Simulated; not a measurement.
## The interstitial F_i (void) in SiO2 (P3_121) at charge 0

One charge state (0) of a interstitial in SiO2 (P3_121), run in a cell of 72 host atoms with 1 F put in.

Method: plane-wave PAW DFT, r2SCAN; relaxation and single points of a defect supercell.

### 1. The structure

The cell holds 73 atoms: 24 Si, 48 O and 1 F. Its edges and angles: a = 9.842 Å, b = 9.842 Å, c = 10.833 Å, α = 90.0°, β = 90.0°, γ = 120.0°. It derives from SiO2 (space group P3_121). Nearest the centre at fractional (1.000, 0.173, 0.083): F73 at 0.00 Å, O54 at 2.26 Å, O6 at 2.26 Å, O59 at 2.27 Å, O7 at 2.27 Å, O13 at 2.39 Å, O44 at 2.39 Å, Si1 at 2.47 Å.

Structure file:

```xyz
73
Lattice="9.8422 0.0000 0.0000 -4.9211 8.5236 0.0000 0.0000 0.0000 10.8331" Properties=species:S:1:pos:R:3 pbc="T T T"
Si    1.3066    2.2631    0.0000
Si   -1.1539    1.9987    3.6110
Si    2.3079    0.0000    1.8055
O     0.3072    1.7610    4.2497
O     0.7818    3.6474    0.6387
O    -1.0891    3.1152    2.4442
O     1.3715    1.1466    1.1668
O     3.2424    0.6144    2.9723
O     2.7678    2.5008    4.7778
Si    1.3066    2.2631    5.4165
Si   -1.1539    1.9987    9.0276
Si    2.3079    0.0000    7.2220
O     0.3072    1.7610    9.6663
O     0.7818    3.6474    6.0552
O    -1.0891    3.1152    7.8608
O     1.3715    1.1466    6.5833
O     3.2424    0.6144    8.3889
O     2.7678    2.5008   10.1944
Si   -1.1539    6.5249    0.0000
Si   -3.6145    6.2605    3.6110
Si   -0.1527    4.2618    1.8055
O    -2.1533    6.0228    4.2497
O    -1.6787    7.9092    0.6387
O    -3.5496    7.3770    2.4442
O    -1.0891    5.4084    1.1668
O     0.7818    4.8762    2.9723
O     0.3072    6.7626    4.7778
Si   -1.1539    6.5249    5.4165
Si   -3.6145    6.2605    9.0276
Si   -0.1527    4.2618    7.2220
O    -2.1533    6.0228    9.6663
O    -1.6787    7.9092    6.0552
O    -3.5496    7.3770    7.8608
O    -1.0891    5.4084    6.5833
O     0.7818    4.8762    8.3889
O     0.3072    6.7626   10.1944
Si    6.2277    2.2631    0.0000
Si    3.7672    1.9987    3.6110
Si    7.2290    0.0000    1.8055
O     5.2283    1.7610    4.2497
O     5.7029    3.6474    0.6387
O     3.8320    3.1152    2.4442
O     6.2926    1.1466    1.1668
O     8.1635    0.6144    2.9723
O     7.6889    2.5008    4.7778
Si    6.2277    2.2631    5.4165
Si    3.7672    1.9987    9.0276
Si    7.2290    0.0000    7.2220
O     5.2283    1.7610    9.6663
O     5.7029    3.6474    6.0552
O     3.8320    3.1152    7.8608
O     6.2926    1.1466    6.5833
O     8.1635    0.6144    8.3889
O     7.6889    2.5008   10.1944
Si    3.7672    6.5249    0.0000
Si    1.3066    6.2605    3.6110
Si    4.7684    4.2618    1.8055
O     2.7678    6.0228    4.2497
O     3.2424    7.9092    0.6387
O     1.3715    7.3770    2.4442
O     3.8320    5.4084    1.1668
O     5.7029    4.8762    2.9723
O     5.2283    6.7626    4.7778
Si    3.7672    6.5249    5.4165
Si    1.3066    6.2605    9.0276
Si    4.7684    4.2618    7.2220
O     2.7678    6.0228    9.6663
O     3.2424    7.9092    6.0552
O     1.3715    7.3770    7.8608
O     3.8320    5.4084    6.5833
O     5.7029    4.8762    8.3889
O     5.2283    6.7626   10.1944
F     8.9886    1.4785    0.9028
```

Screening for the image-charge correction: ε∞ = (2.49, 2.49, 2.52), ε0 = (4.64, 4.64, 4.86), computed on the host (DFPT, PBEsol, on the r2SCAN cell), and a cell off the functional's own equilibrium shifts the ionic part.

The cell's shortest repeat is 9.8 Å.

Spin is on, and the cell's moment is fixed at 1 μB.

### 2. Relaxing the atoms, r2SCAN

Each atom starts 0.05 Å or so off its site in a random direction: a symmetric start keeps its symmetry, and would miss off-centre moves and Jahn–Teller distortions. Forces are taken at one point at (¼, ¼, ¼). The electron count is odd, so at least one spin is unpaired; this run locks the moment at 1 μB.

Contents of q0_M1.relax/input.yaml:

```yaml
crystal:
  lattice:
    - [4.92110207, 0.0, 0.0]
    - [-2.46055103, 4.2617994, 0.0]
    - [0.0, 0.0, 5.41653476]
  atoms:
    - { symbol: Si, position: [0.53102872, 0.53102872, 0.0] }
    - { symbol: Si, position: [0.0, 0.46897128, 0.66666667] }
    - { symbol: Si, position: [0.46897128, 0.0, 0.33333333] }
    - { symbol: O, position: [0.26903805, 0.413213, 0.78458424] }
    - { symbol: O, position: [0.586787, 0.85582505, 0.11791757] }
    - { symbol: O, position: [0.14417495, 0.73096195, 0.4512509] }
    - { symbol: O, position: [0.413213, 0.26903805, 0.21541576] }
    - { symbol: O, position: [0.73096195, 0.14417495, 0.5487491] }
    - { symbol: O, position: [0.85582505, 0.586787, 0.88208243] }
  supercell: [2, 2, 2]
  defects:
    - { interstitial: { symbol: F, position: [1.0, 0.173454, 0.083333] } }
basis:
  ecutwfc: 500
  xc_grid: 2
hamiltonian:
  xc: r2scan
  pseudopotentials: { kind: paw, paw: { folder: soft_1 } }
kpoints:
  mp_grid: { grid: [1, 1, 1], shift: [0.25, 0.25, 0.25] }
magnetization:
  spin_polarized: true
  initial_magnetization: 1
  spin_locking: { lock_magnetization: hard }
scf:
  occupations: { method: fixed }
  max_iter: 60
output:
  forces: true
  charged_corrections: { epsilon: [2.49, 2.49, 2.52], static_epsilon: [4.64, 4.64, 4.86] }
relax:
  f_tol: 0.02
  max_steps: 80
  random_displacement: { amplitude: 0.05, seed: 7242 }
checkpoint:
  write: "../q0_M1.relax.run"
  compress: false
  write_wavefunctions: true
  write_every: 100000
```

Run with:

```
> dft run input.yaml --threads 4 --pin off --max-ram 7536MiB --backend cpu --events-out ev --progress --plain --runs-dir out
```

Numbers of over 12 decimals in the logs are rounded to 6 here.

What it wrote:

```text
[... repeated set-up lines and file paths are left out, and long positions are rounded to six places ...]
Warning: This run holds its total moment fixed (magnetization.spin_locking.lock_magnetization: hard) and mixes its density by anderson or broyden (scf.mixing.algorithm, typed or taken by auto). [...]
Engine: dft, aarch64-unknown-linux-gnu
Pseudopotentials: kind: paw
Pseudopotential: Si, paw, valence charge 4, recommended cutoff 500 eV (meta_gga), soft_1/Si.paw
Pseudopotential: O, paw, valence charge 6, recommended cutoff 500 eV (meta_gga), soft_1/O.paw
Pseudopotential: F, paw, valence charge 7, recommended cutoff 500 eV (meta_gga), soft_1/F.paw
Functional definition: r2SCAN
  parameter k0 = 0.174
  parameter k1 = 0.065
  parameter a1 = 4.9479
  exchange = r2scan_x(k0 = k0, k1 = k1, a1 = a1)
  correlation = r2scan_c
Crystal: 73 atoms, lattice volume = 908.797 Å³
Basis set: ecut = 500 eV, 23025 PW (Γ), exchange–correlation on 144×144×160 points (8 copies of the dense FFT grid, shifted against one another)
Bands: 269, of which v1, the nominal top of the filled ones, is band 196 counted from 1 (195 counted from 0)
Symmetry: 1 space group operations
k-points: 1
Non-local potential: Si, projectors of the file, l = 0: 2, l = 1: 2, l = 2: 1
Non-local potential: O, projectors of the file, l = 0: 2, l = 1: 2, l = 2: 1
Non-local potential: F, projectors of the file, l = 0: 2, l = 1: 2, l = 2: 1
PAW form: soft (Blöchl's): semilocal exchange-correlation on the pseudo side does not see the compensation charge
PAW frozen core: Si, regenerated for the run's functional (the file was generated under x = pbe(κ = 0.804, μ = 0.219515), c = pbe(β = 0.066725))
PAW frozen core: O, regenerated for the run's functional (the file was generated under x = pbe(κ = 0.804, μ = 0.219515), c = pbe(β = 0.066725))
PAW frozen core: F, regenerated for the run's functional (the file was generated under x = pbe(κ = 0.804, μ = 0.219515), c = pbe(β = 0.066725))
PAW one-centre angular grid: Si, 302 points (default); XC on 160 Gauss nodes
PAW one-centre angular grid: O, 302 points (default); XC on 160 Gauss nodes
PAW one-centre angular grid: F, 302 points (default); XC on 160 Gauss nodes
Initial density: superposition of atomic densities (chi_scale 0.1, normalization cell, long waves kept (reshape's long-wave potential 0.49 eV rms))
Starting moments: Σ|m| = 1 μB on 73 of 73 sites
Initial wavefunctions: pseudopotential atomic-orbital guess
Functional: x = r2scan, c = r2scan; τ floored in thin density (d = 2e-4 eV/Å³)
SCF iter   1: F=—  HF=-43559.215279 eV  |F-HF|=—  |Δ(HF+E_count)|=         —  Δρ=7.48e-2 (↑6.67e-2 ↓7.48e-2)  dr2=1.62e2  dr2_τ=4.37e0  dr2_m=1.59e0  M=1.000 μB ∫|m|=1.051 μB  β_m=1.20  ethr=3.10e-3  ⟨swp⟩=5.0  Hψ=1750  notcnv=0  defer=140
preconditioner: auto → Resta (q_TF=auto, 2.371 Å⁻¹)  ε∞=2.9  [insulator: Δε(μ)=0.194 eV  Ē_g=15.209 eV  n_scr=212 (ndim 8)  ℏωp=21.2 eV  f_vac=0.005  ε∞_Penn≈2.9]
spin=Collinear: Resta preconditioning applied to the charge; magnetization (m = ρ↑ − ρ↓) channel mixes plain (no charge-response kernel on spin).
SCF iter   2: F=—  HF=-43527.265847 eV  |F-HF|=—  |Δ(HF+E_count)|=    3.19e1  Δρ=3.47e-2 (↑3.47e-2 ↓3.40e-2)  dr2=4.19e1  dr2_τ=4.53e-1  dr2_m=1.20e-2  M=1.000 μB ∫|m|=1.097 μB  β_m=1.20  ethr=3.10e-3  ⟨swp⟩=3.5  Hψ=966  notcnv=0  defer=141  κ⁻¹=1.0e0(r=1)
SCF iter   3: F=—  HF=-43523.892189 eV  |F-HF|=—  |Δ(HF+E_count)|=    3.37e0  Δρ=1.80e-2 (↑1.75e-2 ↓1.80e-2)  dr2=5.69e0  dr2_τ=1.24e-1  dr2_m=4.63e-2  M=1.000 μB ∫|m|=1.097 μB  β_m=1.20  ethr=3.10e-3  ⟨swp⟩=3.0  Hψ=960  notcnv=0  defer=141  κ⁻¹=5.2e-2(r=2)
SCF iter   4: F=—  HF=-43524.474717 eV  |F-HF|=—  |Δ(HF+E_count)|=   5.83e-1  Δρ=1.08e-2 (↑1.08e-2 ↓1.08e-2)  dr2=2.01e0  dr2_τ=4.43e-2  dr2_m=9.92e-3  M=1.000 μB ∫|m|=1.106 μB  β_m=1.20  ethr=1.45e-3  ⟨swp⟩=2.5  Hψ=951  notcnv=0  defer=142  κ⁻¹=1.1e-2(r=3)
SCF iter   5: F=—  HF=-43524.791916 eV  |F-HF|=—  |Δ(HF+E_count)|=   3.17e-1  Δρ=3.95e-3 (↑3.30e-3 ↓3.95e-3)  dr2=2.75e-1  dr2_τ=6.24e-3  dr2_m=6.03e-3  M=1.000 μB ∫|m|=1.108 μB  β_m=1.20  ethr=5.15e-4  ⟨swp⟩=3.0  Hψ=955  notcnv=0  defer=143  κ⁻¹=1.3e-3(r=4)
SCF iter   6: F=—  HF=-43524.814736 eV  |F-HF|=—  |Δ(HF+E_count)|=   2.28e-2  Δρ=1.64e-3 (↑1.53e-3 ↓1.64e-3)  dr2=4.10e-2  dr2_τ=1.70e-3  dr2_m=5.35e-3  M=1.000 μB ∫|m|=1.099 μB  β_m=1.20  ethr=7.03e-5  ⟨swp⟩=3.0  Hψ=797  notcnv=0  defer=143  κ⁻¹=8.0e-4(r=5)
SCF iter   7: F=—  HF=-43524.837777 eV  |F-HF|=—  |Δ(HF+E_count)|=   2.30e-2  Δρ=1.11e-3 (↑8.36e-4 ↓1.11e-3)  dr2=1.74e-2  dr2_τ=3.90e-4  dr2_m=5.70e-4  M=1.000 μB ∫|m|=1.102 μB  β_m=1.20  ethr=1.05e-5  ⟨swp⟩=3.0  Hψ=874  notcnv=0  defer=143  κ⁻¹=1.0e-4(r=6)
SCF iter   8: F=—  HF=-43524.842778 eV  |F-HF|=—  |Δ(HF+E_count)|=   5.00e-3  Δρ=7.78e-4 (↑6.50e-4 ↓7.78e-4)  dr2=8.05e-3  dr2_τ=1.84e-4  dr2_m=1.40e-4  M=1.000 μB ∫|m|=1.103 μB  β_m=1.20  ethr=4.46e-6  ⟨swp⟩=2.0  Hψ=795  notcnv=0  defer=143  κ⁻¹=2.4e-5(r=7)
SCF iter   9: F=—  HF=-43524.850362 eV  |F-HF|=—  |Δ(HF+E_count)|=   7.58e-3  Δρ=4.75e-4 (↑2.67e-4 ↓4.75e-4)  dr2=1.32e-3  dr2_τ=1.68e-5  dr2_m=1.12e-4  M=1.000 μB ∫|m|=1.103 μB  β_m=1.20  ethr=2.06e-6  ⟨swp⟩=2.5  Hψ=865  notcnv=0  defer=143  κ⁻¹=1.3e-6(r=8)
SCF iter  10: F=—  HF=-43524.851025 eV  |F-HF|=—  |Δ(HF+E_count)|=   6.63e-4  Δρ=4.38e-4 (↑2.61e-4 ↓4.38e-4)  dr2=1.06e-3  dr2_τ=1.54e-5  dr2_m=7.05e-5  M=1.000 μB ∫|m|=1.103 μB  β_m=1.20  ethr=3.38e-7  ⟨swp⟩=2.0  Hψ=869  notcnv=0  defer=143  κ⁻¹=1.7e-6(r=8)
SCF iter  11: F=—  HF=-43524.851750 eV  |F-HF|=—  |Δ(HF+E_count)|=   7.25e-4  Δρ=3.85e-4 (↑2.42e-4 ↓3.85e-4)  dr2=7.99e-4  dr2_τ=1.22e-5  dr2_m=4.53e-5  M=1.000 μB ∫|m|=1.103 μB  β_m=1.20  ethr=2.70e-7  ⟨swp⟩=2.0  Hψ=792  notcnv=0  defer=143  κ⁻¹=8.7e-6(r=8)
SCF iter  12: F=—  HF=-43524.852736 eV  |F-HF|=—  |Δ(HF+E_count)|=   9.86e-4  Δρ=3.01e-4 (↑1.90e-4 ↓3.01e-4)  dr2=4.89e-4  dr2_τ=7.73e-6  dr2_m=2.74e-5  M=1.000 μB ∫|m|=1.104 μB  β_m=1.20  ethr=2.04e-7  ⟨swp⟩=2.0  Hψ=792  notcnv=0  defer=143  κ⁻¹=1.2e-5(r=8)
SCF iter  13: F=—  HF=-43524.853504 eV  |F-HF|=—  |Δ(HF+E_count)|=   7.68e-4  Δρ=2.27e-4 (↑1.29e-4 ↓2.27e-4)  dr2=2.69e-4  dr2_τ=3.92e-6  dr2_m=2.21e-5  M=1.000 μB ∫|m|=1.104 μB  β_m=1.20  ethr=1.25e-7  ⟨swp⟩=2.5  Hψ=793  notcnv=0  defer=143  κ⁻¹=4.5e-5(r=8)
SCF iter  14: F=—  HF=-43524.854028 eV  |F-HF|=—  |Δ(HF+E_count)|=   5.24e-4  Δρ=1.50e-4 (↑8.97e-5 ↓1.50e-4)  dr2=1.24e-4  dr2_τ=2.02e-6  dr2_m=9.44e-6  M=1.000 μB ∫|m|=1.105 μB  β_m=1.20  ethr=6.89e-8  ⟨swp⟩=3.0  Hψ=989  notcnv=0  defer=143  κ⁻¹=2.8e-4(r=8)
[...]
relax step   8: F+E_penalty+E_count = -43528.27757455 eV  Δ(F+E_penalty+E_count) = -2.304e-3 eV  max|allowed force component| = 4.511e-2 eV/Å  Δτ_max = 0.0110 Å  (8 SCF iters, dr2 threshold 5.10e-7 eV, accepted)
relax step   9: F+E_penalty+E_count = -43528.27864080 eV  Δ(F+E_penalty+E_count) = -1.066e-3 eV  max|allowed force component| = 2.930e-2 eV/Å  Δτ_max = 0.0060 Å  (8 SCF iters, accepted)
relax step  10: F+E_penalty+E_count = -43528.27935291 eV  Δ(F+E_penalty+E_count) = -7.121e-4 eV  max|allowed force component| = 2.034e-2 eV/Å  Δτ_max = 0.0090 Å  (9 SCF iters, accepted)
SCF iter   1: F=—  HF=-43528.278289 eV  |F-HF|=—  |Δ(HF+E_count)|=         —  Δρ=2.20e-4 (↑1.69e-4 ↓2.20e-4)  dr2=7.63e-4  dr2_τ=2.54e-3  dr2_m=4.93e-5  M=1.000 μB ∫|m|=1.124 μB  β_m=1.20  ethr=1.97e-6  ⟨swp⟩=4.5  Hψ=1066  notcnv=0  defer=143
SCF iter   2: F=—  HF=-43528.279006 eV  |F-HF|=—  |Δ(HF+E_count)|=   7.17e-4  Δρ=1.42e-4 (↑1.42e-4 ↓1.39e-4)  dr2=4.98e-4  dr2_τ=5.02e-6  dr2_m=1.00e-6  M=1.000 μB ∫|m|=1.124 μB  β_m=1.20  ethr=1.95e-7  ⟨swp⟩=2.0  Hψ=949  notcnv=0  defer=143  κ⁻¹=1.0e0(r=1)
SCF iter   3: F=—  HF=-43528.278895 eV  |F-HF|=—  |Δ(HF+E_count)|=   1.11e-4  Δρ=8.25e-5 (↑7.96e-5 ↓8.25e-5)  dr2=1.63e-4  dr2_τ=2.45e-6  dr2_m=3.59e-7  M=1.000 μB ∫|m|=1.124 μB  β_m=1.20  ethr=1.27e-7  ⟨swp⟩=1.0  Hψ=400  notcnv=0  defer=138  κ⁻¹=3.8e-2(r=2)
SCF iter   4: F=—  HF=-43528.278903 eV  |F-HF|=—  |Δ(HF+E_count)|=   7.73e-6  Δρ=2.71e-5 (↑2.71e-5 ↓2.60e-5)  dr2=8.72e-6  dr2_τ=3.65e-7  dr2_m=5.22e-7  M=1.000 μB ∫|m|=1.124 μB  β_m=1.20  ethr=4.17e-8  ⟨swp⟩=2.0  Hψ=791  notcnv=0  defer=138  κ⁻¹=3.1e-3(r=3)
SCF iter   5: F=—  HF=-43528.279663 eV  |F-HF|=—  |Δ(HF+E_count)|=   7.60e-4  Δρ=1.86e-5 (↑1.78e-5 ↓1.86e-5)  dr2=4.63e-6  dr2_τ=1.23e-7  dr2_m=6.55e-8  M=1.000 μB ∫|m|=1.124 μB  β_m=1.20  ethr=2.23e-9  ⟨swp⟩=2.0  Hψ=502  notcnv=0  defer=138  κ⁻¹=6.1e-4(r=4)
SCF iter   6: F=—  HF=-43528.279665 eV  |F-HF|=—  |Δ(HF+E_count)|=   1.25e-6  Δρ=9.89e-6 (↑9.26e-6 ↓9.89e-6)  dr2=1.25e-6  dr2_τ=4.18e-8  dr2_m=6.76e-8  M=1.000 μB ∫|m|=1.124 μB  β_m=1.20  ethr=1.18e-9  ⟨swp⟩=2.0  Hψ=759  notcnv=0  defer=138  κ⁻¹=3.9e-4(r=5)
SCF iter   7: F=—  HF=-43528.279665 eV  |F-HF|=—  |Δ(HF+E_count)|=   6.65e-7  Δρ=5.41e-6 (↑2.90e-6 ↓5.41e-6)  dr2=3.79e-7  dr2_τ=1.06e-8  dr2_m=3.76e-8  M=1.000 μB ∫|m|=1.124 μB  β_m=1.20  ethr=3.21e-10  ⟨swp⟩=2.5  Hψ=778  notcnv=0  defer=138  κ⁻¹=7.1e-5(r=6)
SCF iter   8: F=-43528.279665 eV  HF=-43528.279665 eV  |F-HF|=3.16e-8  |Δ(HF+E_count)|=   1.06e-7  Δρ=1.43e-6 (↑1.40e-6 ↓1.43e-6)  dr2=3.53e-8  dr2_τ=1.05e-9  dr2_m=2.17e-10  M=1.000 μB ∫|m|=1.124 μB  ethr=2.56e-11  ⟨swp⟩=2.0  Hψ=1678  notcnv=0
SCF 11 converged in 8 iterations: F = -43528.279665 eV  dr2 = 3.53e-8
relax step  11: F+E_penalty+E_count = -43528.27966532 eV  Δ(F+E_penalty+E_count) = -3.124e-4 eV  max|allowed force component| = 1.713e-2 eV/Å  Δτ_max = 0.0063 Å  (8 SCF iters, accepted)
NSCF: frozen V_eff on 1 k-points
the band table was solved once a step of the walk had ended and its energy, with any forces and stress, was formed, with the checks that follow a solve (2909 applications of the Hamiltonian). They found nothing against the state; [...]
iter 1 solved again at ethr=9.04e-12 eV; its pass at ethr=3.10e-3 eV (dr2=3.53e-8 eV) is discarded
SCF iter   1: F=—  HF=-43528.279665 eV  |F-HF|=—  |Δ(HF+E_count)|=         —  Δρ=1.43e-6 (↑1.40e-6 ↓1.43e-6)  dr2=3.52e-8  dr2_τ=1.05e-9  dr2_m=2.17e-10  M=1.000 μB ∫|m|=1.124 μB  β_m=1.20  ethr=9.04e-12  ⟨swp⟩=1.0  Hψ=1498  notcnv=0
SCF iter   2: F=-43528.279665 eV  HF=-43528.279665 eV  |F-HF|=2.11e-8  |Δ(HF+E_count)|=   1.42e-8  Δρ=1.00e-6 (↑1.00e-6 ↓1.00e-6)  dr2=1.97e-8  dr2_τ=5.06e-10  dr2_m=8.86e-12  M=1.000 μB ∫|m|=1.124 μB  ethr=9.01e-12  ⟨swp⟩=2.5  Hψ=938  notcnv=0
SCF 12 converged in 2 iterations: F = -43528.279665 eV  dr2 = 1.97e-8
NSCF: frozen V_eff on 1 k-points
the band table was solved once a step of the walk had ended and its energy, with any forces and stress, was formed, with the checks that follow a solve (1882 applications of the Hamiltonian). They found nothing against the state; [...]
SCF converged after 2 iterations
Stability not checked: this state was not tested for a lower state beside it, because the mixer in use, unlike msr1, does not test its closes by its own steps (another_mixer; see scf.mixing.algorithm and scf.lower_state_search)
Magnetization: 1.0000 μB (196.0000 up, 195.0000 down)
Absolute magnetization: 1.1261 μB (∫|ρ↑−ρ↓|, with the PAW one-centre terms)
Spin contamination: 0.0050 ħ² per cell (⟨S²⟩ above its minimum at these occupations)
Per-site moments (μB) at R_I (Å): [(-0.00010888, 0.664365), (-4.2784754129026094e-5, 0.663423), (7.262946675101235e-5, 0.663770), [... 70 left out ...]
Free energy (F): -43528.279665 eV
Harris-Foulkes:  -43528.279665 eV  (|F-HF|=2.11e-8)
Internal energy: -43528.279665 eV  (E = F + TS)
E sigma→0 (E₀):  -43528.279665 eV
Fermi energy:    2.175856 (↑ 2.146975, ↓ 2.175856) eV
--- Per-component energies (eV) ---
  E_band       = -1957.765333
  E_kinetic    = 9600.185237
  E_local      = -24040.301555  (includes V_loc(G=0)·N_el)
  E_nonlocal   = 3079.226545
  E_hartree    = 8843.515532
  E_xc         = -4797.668765
  E_vxc        = -6334.091650  (∫ρ·V_xc dr)
  E_paw        = -20611.954658  (= ΣΔE_a)
  E_vpaw       = -2346.684008  (= ΣTr[D̂ρ^β])
  E_aug_tail   = 0.013814  (compensation charges beyond the density's cutoff)
  E_vtau       = 396.853492  (kinetic-family band-sum trace: ∫τ·v_τ [+ j·A + Jᵃ·Aᵃ] dr)
  E_ewald      = -15597.896855
  E_core_change = -3.398960  (= ΣΔE_core)
  E_smearing   = -0.000000  (= −TS)
  E_closure    = -0.000000  (closes the sum)
  Σ components = -43528.279665   (vs F -43528.279665, Δ=0.00e0)
--- Forces (eV/Å), atoms counted from 1 ---
  atom   1  Si     0.01053599     0.00135037    -0.00148915
  atom   2  Si     0.00236646    -0.00076116     0.00456543
  [... 2 atoms left out ...]
  atom   5  O     -0.00852798    -0.00644435    -0.00045506
  atom   6  O     -0.00206141     0.00089418     0.00193056
  atom   7  O     -0.00494234     0.00660652     0.00015311
  [... 5 atoms left out ...]
  atom  13  O     -0.00186296    -0.00426196    -0.00154237
  [... 25 atoms left out ...]
  atom  39  Si    -0.00395676     0.00234252    -0.00820537
  [... 4 atoms left out ...]
  atom  44  O      0.00248025     0.00579798    -0.00955543
  [... 9 atoms left out ...]
  atom  54  O     -0.00429831    -0.00003778    -0.00420151
  [... 4 atoms left out ...]
  atom  59  O      0.00003536    -0.00274367     0.01713062
  [... 13 atoms left out ...]
  atom  73  F     -0.00050649    -0.00684518     0.00466322
  max |Σ_I F_I| component: 3.16e-4 eV/Å
--- Band table (eV) ---
  k-point 0 ↑: bands = ["-20.7740", "-18.2018", "-18.0315", "-17.9593", [... 261 left out ...] "15.0768", "15.1428", "15.1605", "15.2125"]
  k-point 0 ↓: bands = ["-19.3873", "-18.0837", "-17.9632", "-17.9436", [... 261 left out ...] "15.0839", "15.1472", "15.1655", "15.2161"]
--- Relaxed structure (11 steps of the walk, 11 accepted, 0 SCFs on fresh bases) ---
  F+E_penalty+E_count = -43528.27966532 eV   max|allowed force component| = 1.713e-2 eV/Å
  atoms:
    - { symbol: Si, position: [0.267574, 0.269461, -0.000771] }
    - { symbol: Si, position: [-0.000642, 0.236243, 0.336911] }
    [... 2 atoms left out ...]
    - { symbol: O, position: [0.293772, 0.427615, 0.064887] }
    - { symbol: O, position: [0.080971, 0.382696, 0.243613] }
    - { symbol: O, position: [0.207961, 0.131563, 0.101284] }
    [... 5 atoms left out ...]
    - { symbol: O, position: [0.154174, 0.223745, 0.878533] }
    [... 25 atoms left out ...]
    - { symbol: Si, position: [0.733195, 0.002159, 0.164177] }
    [... 4 atoms left out ...]
    - { symbol: O, position: [0.865317, 0.078878, 0.271209] }
    [... 9 atoms left out ...]
    - { symbol: O, position: [0.932351, 0.303272, 0.931154] }
    [... 4 atoms left out ...]
    - { symbol: O, position: [0.772548, 0.907922, 0.062450] }
    [... 13 atoms left out ...]
    - { symbol: F, position: [-0.014645, 0.191960, 0.060933] }
```

Run time: 8.4 min. Hardware: 4 threads of Arm Neoverse V1, shared host; peak memory 3.7 GiB.

Step by step:

| step | energy less that of the first step (eV) | largest force component (eV/Å) |
| --- | --- | --- |
| 1 | 0.0000 | 4.1138 |
| 2 | -1.9357 | 2.5759 |
| 3 | -3.1982 | 0.5395 |
| 4 | -3.2283 | 0.4908 |
| 5 | -3.3297 | 0.6924 |
| 6 | -3.4032 | 0.4415 |
| 7 | -3.4209 | 0.0904 |
| 8 | -3.4232 | 0.0451 |
| 9 | -3.4242 | 0.0293 |
| 10 | -3.4250 | 0.0203 |
| 11 | -3.4253 | 0.0171 |

The atoms that moved most (Å, from the sites as typed, ahead of the random displacement, the mean shift of all atoms taken out):

| atom | dx | dy | dz | length |
| --- | --- | --- | --- | --- |
| F73 | -0.232 | 0.155 | -0.241 | 0.368 |
| O6 | 0.006 | 0.144 | 0.197 | 0.244 |
| O13 | 0.112 | 0.143 | -0.147 | 0.234 |
| O59 | -0.104 | -0.173 | 0.040 | 0.206 |
| O60 | -0.075 | 0.116 | 0.071 | 0.155 |
| O67 | -0.011 | -0.136 | 0.003 | 0.136 |
| O43 | -0.048 | -0.053 | -0.114 | 0.134 |
| O54 | -0.002 | 0.081 | -0.105 | 0.133 |

The largest force component ends at 0.0171 eV/Å, within the tolerance of 0.02 eV/Å. The energy fell by 3.43 eV, counted from the randomly displaced start.

Neighbours of F73 at the end:

| atom | distance (Å) |
| --- | --- |
| O54 | 2.005 |
| O13 | 2.499 |
| Si39 | 2.503 |
| O59 | 2.519 |
| O44 | 2.551 |
| O6 | 2.561 |
| Si11 | 2.564 |
| Si1 | 2.574 |
| O7 | 2.578 |
| O43 | 2.599 |

[end of part 1 of 2]

[Logs are printed without paths, hosts, clocks, repeated set-up lines and the standing remarks that a program may print on its own settings, such as how far it seeks lower states.]

[Hosts, paths, dates, database ids (printed as entryN), source tags and the programs' standing remarks are cut or masked in the printed files.]

[A defect's name tells the site on which it was built; relaxed atoms can leave that site.]

[For some hosts the program warned that the k-mesh of the response run may be too coarse for force constants and the static dielectric constant; such warnings are not shown here.]
